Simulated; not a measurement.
# KNiF3: which magnetic order is lowest, part 2 of 2

Wanted: the moments of KNiF3 and the energy of each order that was tried.

Plane-wave spin-polarised DFT; first run at PBEsol with U = 6 eV on Ni d; each input names its own settings.

So far, largest site moment (μB): step 2 (order 1, typed as ferro +) 1.76; step 3 (start 2: antiferro q=(1/2,1/2,1/2) +−) 1.72; step 4 (start 3: antiferro q=(0,0,1/2) +−) 1.74.

The database entry behind the starting cell differs from later determinations by our own check (about 0.35 % short), so it need not match the best structure at ambient conditions.

## Step 5: Start 4: antiferro q=(0,1/2,1/2) +−

Level of this step: PBEsol with U = 6 eV on Ni d; plane-wave spin-polarised DFT, collinear, default PAW files, self-consistent single point.

A self-consistent run from these starting moments shows which magnetic state they lead to.

The shells start from the occupation matrices of the lowest run so far, in the hope that the orders share one orbital state.

This order needs a doubled cell of 10 atoms.

This run holds the same structure in another cell (b 4.000 → 8.000 Å, c 8.000 → 5.657 Å, α 90.0 → 45.0°).

The input, input.yaml:

```yaml
crystal:
  lattice:
    - [4.0, 0.0, 0.0]
    - [0.0, 8.0, 0.0]
    - [0.0, 4.0, 4.0]
  atoms:
    - { symbol: K, position: [0.0, 0.0, 0.0] }
    - { symbol: K, position: [0.0, 0.5, 0.0] }
    - { symbol: Ni, position: [0.5, 0.0, 0.5], spin: 2.0 }
    - { symbol: Ni, position: [0.5, 0.5, 0.5], spin: -2.0 }
    - { symbol: F, position: [0.5, 0.25, 0.0] }
    - { symbol: F, position: [0.5, 0.75, 0.0] }
    - { symbol: F, position: [0.0, 0.0, 0.5] }
    - { symbol: F, position: [0.0, 0.5, 0.5] }
    - { symbol: F, position: [0.5, 0.75, 0.5] }
    - { symbol: F, position: [0.5, 0.25, 0.5] }
magnetization:
  spin_polarized: true
kpoints:
  mp_grid: { grid: [8, 4, 8] }
hamiltonian:
  xc: pbesol
  hubbard:
    occupation_matrices:
      a1_more:
        matrix:
          - [0.9951, 0.0, 0.0, 0.0, 0.0]
          - [0.0, 0.998, 0.0, 0.0, 0.0]
          - [0.0, 0.0, 0.998, 0.0, 0.0]
          - [0.0, 0.0, 0.0, 0.9951, 0.0]
          - [0.0, 0.0, 0.0, 0.0, 0.998]
      a1_less:
        matrix:
          - [0.11, 0.0, 0.0, 0.0, 0.0]
          - [0.0, 0.998, 0.0, 0.0, 0.0]
          - [0.0, 0.0, 0.998, 0.0, 0.0]
          - [0.0, 0.0, 0.0, 0.11, 0.0]
          - [0.0, 0.0, 0.0, 0.0, 0.998]
    sites:
      - { site: 2, l: d, u_eff: 6.0, starting_ns: [{ spin: up, occupation_matrix: a1_more }, { spin: down, occupation_matrix: a1_less }] }
      - { site: 3, l: d, u_eff: 6.0, starting_ns: [{ spin: up, occupation_matrix: a1_less }, { spin: down, occupation_matrix: a1_more }] }
scf:
  occupations: { method: fermi_dirac, width: 0.1 }
  lower_state_search: "off"
checkpoint:
  write: ground.run
  compress: false
  write_wavefunctions: false
  write_every: 100000
```

Run with:

```console
dft run input.yaml --threads 8 --pin off --max-ram 15360MiB --backend cpu --events-out ev --progress --plain --runs-dir out
```

Numbers of over 12 decimals in the logs are rounded to 6 here.

What it wrote:

```text
[...]
Crystal: 10 atoms, lattice volume = 128.000 Å³
Basis set: ecut = 420 eV, 2497 PW (Γ)
Bands: 60, of which v1, the nominal top of the filled ones, is band 48 counted from 1 (47 counted from 0)
Symmetry: 16 space group operations
[...]
k-points: 45 of 256
[...]
Starting moments: Σ|m| = 4 μB on 2 of 10 sites
[...]
Free energy (F): -19447.900331 eV
[...]
Internal energy: -19447.900331 eV  (E = F + TS)
E sigma→0 (E₀):  -19447.900331 eV
Fermi energy:    6.812472 eV
[...]
--- Specified on-site occupations, and those of the state reported ---
  electrons in the specified blocks: 16.3964 specified, 16.3938 found
[...]
Occupation matrices written to <dir>
[key lines of the parts left out:]
SCF converged after 16 iterations
Magnetization: 0.0000 μB (48.0000 up, 48.0000 down)
```

It took 5.4 s on 8 threads of Arm Neoverse V2, shared host; peak memory 1.1 GiB.

The run ends antiferromagnetic, with moments up to 1.73 μB, 9.89 meV an atom below the first run in free energy.

## Step 6: Order 5, typed as ferro +

The same order again, its shells started from the orbital state of the lowest run.

The input, input.yaml:

```yaml
crystal:
  lattice:
    - [4.0, 0.0, 0.0]
    - [0.0, 4.0, 0.0]
    - [0.0, 0.0, 4.0]
  atoms:
    - { symbol: K, position: [0.0, 0.0, 0.0] }
    - { symbol: Ni, position: [0.5, 0.5, 0.5], spin: 2.0 }
    - { symbol: F, position: [0.5, 0.5, 0.0] }
    - { symbol: F, position: [0.0, 0.5, 0.5] }
    - { symbol: F, position: [0.5, 0.0, 0.5] }
magnetization:
  spin_polarized: true
kpoints:
  mp_grid: { grid: [8, 8, 8] }
hamiltonian:
  xc: pbesol
  hubbard:
    occupation_matrices:
      a1_more:
        matrix:
          - [0.9951, 0.0, 0.0, 0.0, 0.0]
          - [0.0, 0.998, 0.0, 0.0, 0.0]
          - [0.0, 0.0, 0.998, 0.0, 0.0]
          - [0.0, 0.0, 0.0, 0.9951, 0.0]
          - [0.0, 0.0, 0.0, 0.0, 0.998]
      a1_less:
        matrix:
          - [0.11, 0.0, 0.0, 0.0, 0.0]
          - [0.0, 0.998, 0.0, 0.0, 0.0]
          - [0.0, 0.0, 0.998, 0.0, 0.0]
          - [0.0, 0.0, 0.0, 0.11, 0.0]
          - [0.0, 0.0, 0.0, 0.0, 0.998]
    sites:
      - { site: 1, l: d, u_eff: 6.0, starting_ns: [{ spin: up, occupation_matrix: a1_more }, { spin: down, occupation_matrix: a1_less }] }
scf:
  occupations: { method: fermi_dirac, width: 0.1 }
  lower_state_search: "off"
checkpoint:
  write: ground.run
  compress: false
  write_wavefunctions: false
  write_every: 100000
```

What it wrote:

```text
[...]
Crystal: 5 atoms, lattice volume = 64.000 Å³
Basis set: ecut = 420 eV, 1237 PW (Γ)
Bands: 30, of which v1, the nominal top of the filled ones, is band 24 counted from 1 (23 counted from 0)
Symmetry: 48 space group operations
[...]
k-points: 35 of 512
[...]
Starting moments: Σ|m| = 2 μB on 1 of 5 sites
[...]
Free energy (F): -9723.900721 eV
[...]
Internal energy: -9723.900721 eV  (E = F + TS)
E sigma→0 (E₀):  -9723.900721 eV
Fermi energy:    6.978093 eV
[...]
--- Specified on-site occupations, and those of the state reported ---
  electrons in the specified blocks: 8.1982 specified, 8.1820 found
[...]
Occupation matrices written to <dir>
[key lines of the parts left out:]
SCF converged after 15 iterations
Magnetization: 2.0000 μB (25.0000 up, 23.0000 down)
```

It took 2.7 s on 8 threads; peak memory 0.47 GiB.

The run ends ferromagnetic, with moments up to 1.76 μB.

It ends on the same state as the earlier run of this order.

## Step 7: Ranking

Lowest of the starts tried; no proof of the ground state. Ranking, by row:

| typed order | final state | order kept | energy over the lowest (meV an atom) | energy (meV a magnetic atom) | largest moment (μB) | net moment (μB a cell) | atoms |
| --- | --- | --- | --- | --- | --- | --- | --- |
| antiferro q=(1/2,1/2,1/2) +- | antiferromagnetic | yes | 0 | 0 | 1.722 | 0 | 10 |
| antiferro q=(0,1/2,1/2) +- | antiferromagnetic | yes | 4.42 | 22.1 | 1.733 | 0 | 10 |
| antiferro q=(0,0,1/2) +- | antiferromagnetic | yes | 9.152 | 45.76 | 1.745 | 0 | 10 |
| ferro + | ferromagnetic | yes | 14.31 | 71.55 | 1.758 | 2 | 5 |

## Step 8: Against a Heisenberg model

Couplings from a run on the lowest state (constrained moments), the nearest shells, then any above a tenth of the largest J:

| pair | distance (Å) | mean J (meV) | range within the shell (meV) |
| --- | --- | --- | --- |
| Ni–Ni | 4.00 | -5.77 | 0 |
| Ni–Ni | 5.66 | -0.0964 | 0 |
| Ni–Ni | 6.93 | -0.00271 | 0 |
| Ni–Ni | 8.00 | 0.0643 | 0 |
| Ni–Ni | 8.94 | 9.8e-4 | 0 |
| Ni–Ni | 9.80 | 1.0e-5 | 0 |

With E = −Σ J e·e over ordered pairs, summed pair by pair out to 11.31 Å, the orders cost (meV a magnetic atom):

| typed order | self-consistent | from the couplings |
| --- | --- | --- |
| antiferro q=(1/2,1/2,1/2) +- | 0.0 | 0.0 |
| antiferro q=(0,1/2,1/2) +- | 22.1 | 21.6 |
| antiferro q=(0,0,1/2) +- | 45.8 | 44.6 |
| ferro + | 71.5 | 69.2 |

## Step 9: What came out

| Quantity | Value |
| --- | --- |
| lowest state found | antiferromagnetic (typed antiferro q=(1/2,1/2,1/2) +−) |
| largest site moment in that state | 1.72 μB |
| net moment a cell in that state | 0 μB |
| next state | antiferromagnetic, 22.1 meV a magnetic atom higher |

**Reading.** Of the runs that finished, the antiferromagnetic state from the start «antiferro q=(1/2,1/2,1/2) +−» lies lowest, with moments up to 1.72 μB, 22 meV a magnetic atom below the next, another antiferromagnetic state. The moments on Ni change by no more than 3 % between the orders, so they keep their size. The couplings rank the orders as the self-consistent runs do; the largest miss is 2.32 meV, on an order at 71.5 meV.

**Limits.** Only 4 distinct end states were reached, which is no proof of the ground state: further patterns and wavevectors are not in the ranking. The cell is a database entry; whether it is the phase that this substance takes at low temperature was not checked, so the results belong to this structure alone. The program's own search for lower states was off in the run that this rests on.

[Logs and program files are shortened in this print: banners, set-up blocks, solver, clock and traceback lines can be left out without a mark of their own.]

[Logs are printed without paths, hosts, clocks, repeated set-up lines and the standing remarks that a program may print on its own settings, such as how far it seeks lower states.]

[Hosts, paths, dates, database ids (printed as entryN), source tags and the programs' standing remarks are cut or masked in the printed files.]

[Where a cell is said to come from a database of computed structures, the database is the Materials Project.]
